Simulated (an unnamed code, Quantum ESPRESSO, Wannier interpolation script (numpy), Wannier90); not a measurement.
## OsRu: spin Hall conductivity from Wannier functions

How well does OsRu turn a charge current into a spin current?

Calculated with the unnamed code; PBE, plane waves, spinors with spin–orbit coupling; Wannier interpolation.

### 1. The starting structure

The structure is hexagonal, space group P-6m2 (No. 187). Conventional cell: a = 2.727 Å, b = 2.727 Å, c = 4.300 Å, α = 90.00°, β = 90.00°, γ = 120.00°. Ru has 6 Os at 2.66 Å and 6 Ru at 2.73 Å nearest. Nearest to Os lie 6 Ru at 2.66 Å and 6 Os at 2.73 Å. Farther neighbours are not listed.

The cell is taken from the Materials Project. The cell comes from a database of computed structures and need not be a phase that has been made.

### 2. The state with spin–orbit coupling

Without spin–orbit coupling the spin Hall conductivity of a non-magnetic crystal vanishes, so the run uses two-component states. It also sets the energy scale for the windows of the Wannier step. A path through the zone is solved too, as a test for the model.

The input, input.yaml:

```yaml
crystal:
  lattice:
    - [2.7270104592, 0.0, 0.0]
    - [-1.3635052296, 2.3616603341, 0.0]
    - [0.0, 0.0, 4.30032006]
  atoms:
    - { symbol: Ru, position: [0.33333333, 0.66666667, 0.0] }
    - { symbol: Os, position: [0.66666667, 0.33333333, 0.5] }
kpoints:
  mp_grid: { grid: [9, 9, 5] }
  band_path:
    path:
      - [0.0, 0.0, 0.0]
      - [0.5, 0.0, 0.0]
      - [0.3333333333, 0.3333333333, 0.0]
      - [0.0, 0.0, 0.0]
      - [0.0, 0.0, 0.5]
      - [0.5, 0.0, 0.5]
    npoints: 15
scf:
  occupations: { method: fermi_dirac, width: 0.05 }
  n_extra_bands: 22
  max_iter: 120
  mixing: { preconditioner: resta }
  convergence: { dr2_threshold: 1.0e-08 }
hamiltonian:
  xc: pbe
  pseudopotentials: { kind: nc_fr }
magnetization:
  noncollinear: true
  spin_orbit: true
basis:
  ecutwfc: 910.0
output:
  write_bands: true
  eigenvalues: true
checkpoint:
  write: ck
```

Run with:

```sh
dft run input.yaml --threads 2 --pin off --max-ram 6144MiB --backend cpu --events-out ev --progress --plain --runs-dir out
```

Numbers of over 12 decimals in the logs are rounded to 6 here.

Log:

```text
Warning: basis.ecutwfc = 910 eV is below the records' recommended 1142.878222 eV, and the density's cutoff is lower with it unless basis.ecutrho_ratio is high enough to keep the records' density cutoff: compare with a run at a higher cutoff
scf.n_extra_bands = 22 over 32 filled bands (N_el = 32.0): the run solves 54 bands
Engine: dft, aarch64-unknown-linux-gnu
Pseudopotentials: kind: nc_fr
Pseudopotential: Ru, nc_fr, valence charge 16, recommended cutoff 1142.878222 eV (normal), Ru.nc_fr.paw (PseudoDojo's, or run here from an input of PseudoDojo's: the run reads no file of this project's for it)
Pseudopotential: Os, nc_fr, valence charge 16, recommended cutoff 1006.821291 eV (normal), Os.nc_fr.paw (PseudoDojo's, or run here from an input of PseudoDojo's: the run reads no file of this project's for it)
Functional definition: PBE
  parameter kappa = 0.804
  parameter beta = 0.066725
  exchange = pbe_x(kappa = kappa, mu = beta*pi^2/3)
  correlation = pbe_c(beta = beta)
non-collinear run that drives no moment, with spin-orbit: no starting moment large enough to seed its density (crystal.atoms[].spin), no starting occupations that ask for one, no magnetisation constraint and no magnetic field, so the semilocal B_xc is pinned to zero
Crystal: 2 atoms, lattice volume = 27.695 Å³
Basis set: ecut = 910 eV, 1749 PW (Γ)
Bands: 54, of which v1, the nominal top of the filled ones, is band 32 counted from 1 (31 counted from 0)
Symmetry: 12 space group operations + 12 with time reversal
Magnetic group: BNS 187.210 (UNI 1440), of the structure as read, at distance tolerance 3.0e-5 Å
k-points: 36 of 405 (time reversal used)
Projection manifold: j_resolved (fully-relativistic pseudo-atomic orbitals)
Non-local potential: Ru, projectors of the file, l = 0: 2, l = 1: 4, l = 2: 4
Non-local potential: Os, projectors of the file, l = 0: 2, l = 1: 4, l = 2: 4, l = 3: 4
Initial density: superposition of atomic densities (chi_scale 0.1, normalization cell)
Initial wavefunctions: pseudopotential atomic-orbital guess
Functional: x = pbe(κ = 0.804, μ = 0.219515), c = pbe(β = 0.066725)
SCF iter   1: F=—  HF=-5510.290021 eV  |F-HF|=—  |Δ(HF+E_count)|=         —  Δρ=1.38e-1  dr2=8.21e0  dr2_m=0.00e0 (ungated)  ethr=3.10e-3  |M|=0.00e0 ∫|m|=0.00e0 μB  |m|>n=0.0e0 m-floor=0.0e0 τ_xc=0.0e0  β_m=0.30  ⟨swp⟩=10.3  Hψ=13061  notcnv=0  defer=94
preconditioner: resta → none: no Penn estimate of ε∞ (the spectrum reads as a metal's), so the residual is mixed unfiltered; type scf.mixing.eps_inf to filter at a value of your own  [metal: Δε(μ)=0.073 eV  Ē_g=14.716 eV  σ=0.050 eV  W_gap=0.34  ℏωp=28.2 eV]
SCF iter   2: F=—  HF=-5511.517805 eV  |F-HF|=—  |Δ(HF+E_count)|=    1.23e0  Δρ=1.95e-1  dr2=2.54e1  dr2_m=0.00e0 (ungated)  ethr=3.10e-3  |M|=0.00e0 ∫|m|=0.00e0 μB  |m|>n=0.0e0 m-floor=0.0e0 τ_xc=0.0e0  β_m=0.17  ⟨swp⟩=3.2  Hψ=4292  notcnv=0  defer=494  recentre
SCF iter   3: F=—  HF=-5509.290745 eV  |F-HF|=—  |Δ(HF+E_count)|=    2.23e0  Δρ=6.43e-2  dr2=1.31e0  dr2_m=0.00e0 (ungated)  ethr=3.10e-3  |M|=0.00e0 ∫|m|=0.00e0 μB  |m|>n=0.0e0 m-floor=0.0e0 τ_xc=0.0e0  β_m=0.24  ⟨swp⟩=3.9  Hψ=3600  notcnv=0  defer=514
SCF iter   4: F=—  HF=-5509.029087 eV  |F-HF|=—  |Δ(HF+E_count)|=   2.62e-1  Δρ=1.55e-2  dr2=2.88e-2  dr2_m=0.00e0 (ungated)  ethr=3.10e-3  |M|=0.00e0 ∫|m|=0.00e0 μB  |m|>n=0.0e0 m-floor=0.0e0 τ_xc=0.0e0  β_m=0.32  ⟨swp⟩=3.0  Hψ=3265  notcnv=0  defer=482
SCF iter   5: F=—  HF=-5509.025929 eV  |F-HF|=—  |Δ(HF+E_count)|=   3.16e-3  Δρ=8.14e-3  dr2=6.62e-3  dr2_m=0.00e0 (ungated)  ethr=9.00e-5  |M|=0.00e0 ∫|m|=0.00e0 μB  |m|>n=0.0e0 m-floor=0.0e0 τ_xc=0.0e0  β_m=0.44  ⟨swp⟩=2.1  Hψ=2711  notcnv=0  defer=482
SCF iter   6: F=—  HF=-5509.025894 eV  |F-HF|=—  |Δ(HF+E_count)|=   3.56e-5  Δρ=9.85e-4  dr2=1.22e-4  dr2_m=0.00e0 (ungated)  ethr=2.07e-5  |M|=0.00e0 ∫|m|=0.00e0 μB  |m|>n=0.0e0 m-floor=0.0e0 τ_xc=0.0e0  β_m=0.72  ⟨swp⟩=2.8  Hψ=2685  notcnv=0  defer=482
SCF iter   7: F=—  HF=-5509.025881 eV  |F-HF|=—  |Δ(HF+E_count)|=   1.28e-5  Δρ=2.60e-4  dr2=1.06e-5  dr2_m=0.00e0 (ungated)  ethr=3.82e-7  |M|=0.00e0 ∫|m|=0.00e0 μB  |m|>n=0.0e0 m-floor=0.0e0 τ_xc=0.0e0  β_m=0.68  ⟨swp⟩=3.0  Hψ=3095  notcnv=0  defer=482
SCF iter   8: F=—  HF=-5509.025869 eV  |F-HF|=—  |Δ(HF+E_count)|=   1.25e-5  Δρ=9.16e-5  dr2=1.57e-6  dr2_m=0.00e0 (ungated)  ethr=3.32e-8  |M|=0.00e0 ∫|m|=0.00e0 μB  |m|>n=0.0e0 m-floor=0.0e0 τ_xc=0.0e0  β_m=0.70  ⟨swp⟩=2.7  Hψ=2725  notcnv=0  defer=482
SCF iter   9: F=—  HF=-5509.025937 eV  |F-HF|=—  |Δ(HF+E_count)|=   6.79e-5  Δρ=2.49e-5  dr2=9.60e-8  dr2_m=0.00e0 (ungated)  ethr=4.91e-9  |M|=0.00e0 ∫|m|=0.00e0 μB  |m|>n=0.0e0 m-floor=0.0e0 τ_xc=0.0e0  β_m=0.79  ⟨swp⟩=2.4  Hψ=2619  notcnv=0  defer=482
SCF iter  10: F=-5509.025937 eV  HF=-5509.025937 eV  |F-HF|=1.24e-9  |Δ(HF+E_count)|=   2.93e-8  Δρ=3.07e-6  dr2=1.61e-9  dr2_m=0.00e0 (ungated)  ethr=3.13e-11  |M|=0.00e0 ∫|m|=0.00e0 μB  |m|>n=0.0e0 m-floor=0.0e0 τ_xc=0.0e0  ⟨swp⟩=12.5  Hψ=11389  notcnv=0
SCF 1 converged in 10 iterations: F = -5509.025937 eV  dr2 = 1.61e-9
NSCF: frozen V_eff on 76 k-points
SCF converged after 10 iterations
Magnetization: |M| = 0.0000 μB,  M = (+0.0000, +0.0000, +0.0000) μB
Absolute magnetization: 0.0000 μB (∫|m|)
  site 0: m = (+0.0000, +0.0000, +0.0000) μB, |m| = 0.0000 μB  (R = 1.10 Å)
  site 1: m = (+0.0000, +0.0000, +0.0000) μB, |m| = 0.0000 μB  (R = 1.10 Å)
Free energy (F): -5509.025937 eV
Harris-Foulkes:  -5509.025937 eV  (|F-HF|=1.24e-9)
Internal energy: -5509.013053 eV  (E = F + TS)
E sigma→0 (E₀):  -5509.019495 eV
Entropy (-TS):   -0.012884 eV (-6.442 meV/atom)
Fermi energy:    24.962755 eV
--- Per-component energies (eV) ---
  E_band       = -119.168728
  E_kinetic    = 1650.016229
  E_local      = -2756.179025  (includes V_loc(G=0)·N_el)
  E_nonlocal   = 361.201795
  E_hartree    = 697.240250
  E_xc         = -1028.497364
  E_vxc        = -768.689340  (∫ρ·V_xc dr)
  E_ewald      = -4432.794939
  E_smearing   = -0.012884  (= −TS)
  E_closure    = -0.000000  (closes the sum)
  Σ components = -5509.025937   (vs F -5509.025937, Δ=0.00e0)
--- Band table (eV; the first three rows and the last of 36) ---
  k-point 0: bands = [... 28 lower, 23.1012, 23.1012, 23.3446, 23.3446, 23.5820, 23.5820, 25.4545, 25.4545, ... 18 higher]
  k-point 1: bands = [... 28 lower, 22.7834, 22.7834, 23.9534, 23.9534, 24.0043, 24.1529, 24.1529, 24.1716, ... 18 higher]
  k-point 2: bands = [... 28 lower, 22.0969, 22.0969, 22.3607, 22.3607, 24.9611, 25.0307, 25.0307, 25.1438, ... 18 higher]
  k-point 35: bands = [... 28 lower, 23.3296, 23.4634, 24.0722, 24.1257, 26.0083, 26.1866, 26.5032, 26.5349, ... 18 higher]
```

Wall time 32 s (2 threads of Arm Neoverse V2, shared host); peak memory 0.55 GiB; 64 s of CPU time.

Read from the output:

```
Fermi energy : 24.96 eV
```

The run, held to time reversal, converged; its Fermi energy lies at 24.96 eV on this program's zero.

The cutoff lies under the one recommended for these potentials, to save time; total energies need not be converged at it.

### 3. Wannier functions

Hall sums need up to millions of k-points, far too many to solve directly. Wannier functions carry the Hamiltonian from a coarse mesh to any point. States in the frozen window are kept exactly on the mesh, and the wide outer window gives the s and p orbitals states to project on.

Trial orbitals: Ru 5s, Ru 5p, Ru 4d, Os 6s, Os 6p and Os 5d (36 spinor functions). The windows are counted from the Fermi energy of the run before: outer to 43.1 eV above it, frozen to 3.0 eV.

input.yaml, the sections that differ from step 2:

```yaml
kpoints:
  mp_grid: { grid: [9, 9, 5] }
checkpoint:
  read: ck
  post_process_only: true
output:
  wannier:
    kmesh: [6, 6, 3]
    projections:
      - { species: Ru, l: s, shell: 5 }
      - { species: Ru, l: p, shell: 5 }
      - { species: Ru, l: d, shell: 4 }
      - { species: Os, l: s, shell: 6 }
      - { species: Os, l: p, shell: 6 }
      - { species: Os, l: d, shell: 5 }
    seedname: w
    disentanglement: { window: [14.99, 68.11], frozen_window: [14.99, 27.96] }
# crystal, scf, hamiltonian, magnetization, basis: as in step 2
```

Log:

```text
[...]
Ru: the file doesn't list 5p, so it is added from the neutral free atom
Os: the file doesn't list 6p, so it is added from the neutral free atom
[...]
Crystal: 2 atoms, lattice volume = 27.695 Å³
Basis set: ecut = 910 eV, 1749 PW (Γ)
Bands: 54, of which v1, the nominal top of the filled ones, is band 32 counted from 1 (31 counted from 0)
Symmetry: 12 space group operations + 12 with time reversal
[...]
k-points: 36 of 405 (time reversal used)
Projection manifold: j_resolved (fully-relativistic pseudo-atomic orbitals)
[...]
Stability of the state it starts from, as read at its close in the noncollinear treatment: not read negative (Ritz values of 1 − χ₀K, real part plus size of imaginary part, from 0.81 to 1.0, by its mixing steps under the symmetry group of the SCF that read it)
[...]
NSCF: frozen V_eff on 36 k-points
SCF 1: post-processed at a frozen density
[...]
WARN: eigensolver did not converge (k=0): 1 band(s) unlocked after 20 sweeps at ethr=2.53e-12 eV (storage-precision floor; scheduled 1.00e-12 eV) (lowest unlocked band 51, counted from 0; max residual 6.94e-6 eV among the unlocked bands, 6.94e-6 eV over every band; other slots of this pass that fall short are told together in one closing line; warning suppressed until the next SCF loop or pass starts)
WARN: eigensolver did not converge in 3 slots of this pass, the one above among them; of largest residual over every band (k=11): 1 band(s) unlocked (lowest unlocked band 53, counted from 0; max residual 2.75e-5 eV among the unlocked bands, 2.75e-5 eV over every band); of lowest unlocked band (k=0): band 51
the Wannier pass solved 18 of the 108 points of its mesh, and has the states at the others by symmetry: states obtained by the crystal's operations at points that were solved too leave a residual of 6.86e-13 eV (read by the count's bands and the next), within 8.33e-6 eV
[...]
post-processed at a frozen density (a non-self-consistent diagonalisation pass)
Frozen density: held to its close (this run's Kohn–Sham map moves it by 1.010 times the closing residual that it is held to, a close tighter than 2.5e-8 e/Å³ being held as that figure; up to 4 times is held)
Magnetization: |M| = 0.0000 μB,  M = (+0.0000, +0.0000, +0.0000) μB
Absolute magnetization: 0.0000 μB (∫|m|)
  site 0: m = (+0.0000, +0.0000, +0.0000) μB, |m| = 0.0000 μB  (R = 1.10 Å)
  site 1: m = (+0.0000, +0.0000, +0.0000) μB, |m| = 0.0000 μB  (R = 1.10 Å)
Free energy (F): -5509.025937 eV
[...]
Internal energy: -5509.013053 eV  (E = F + TS)
E sigma→0 (E₀):  -5509.019495 eV
Entropy (-TS):   -0.012884 eV (-6.442 meV/atom)
Fermi energy:    24.962755 eV
[...]
--- Band table (eV; the first three rows and the last of 36) ---
  k-point 0: bands = [... 28 lower, 23.1012, 23.1012, 23.3446, 23.3446, 23.5820, 23.5820, 25.4545, 25.4545, ... 18 higher]
  k-point 1: bands = [... 28 lower, 22.7834, 22.7834, 23.9534, 23.9534, 24.0043, 24.1529, 24.1529, 24.1716, ... 18 higher]
  k-point 2: bands = [... 28 lower, 22.0969, 22.0969, 22.3607, 22.3607, 24.9611, 25.0307, 25.0307, 25.1438, ... 18 higher]
  k-point 35: bands = [... 28 lower, 23.3296, 23.4634, 24.0722, 24.1257, 26.0083, 26.1866, 26.5032, 26.5349, ... 18 higher]
```

It took 78 s on 2 threads; peak memory 1.3 GiB.

The run warns that some states missed the solver's threshold; the test on the path below shows whether that reached the model.

The run wrote the overlaps, projections and energies for the next step.

(Part 1 of 2 ends here.)

[Logs and program files are shortened in this print: banners, set-up blocks, solver, clock and traceback lines can be left out without a mark of their own.]

[Logs are printed without paths, hosts, clocks, repeated set-up lines and the standing remarks that a program may print on its own settings, such as how far it seeks lower states.]

[Hosts, paths, dates, database ids (printed as entryN), source tags and the programs' standing remarks are cut or masked in the printed files.]

[Where a cell is said to come from a database of computed structures, the database is the Materials Project.]

[Lattice constants of own cells that a recipe calls measured were typed without a cited source.]

[This study's Quantum ESPRESSO runs used version 7.5.]
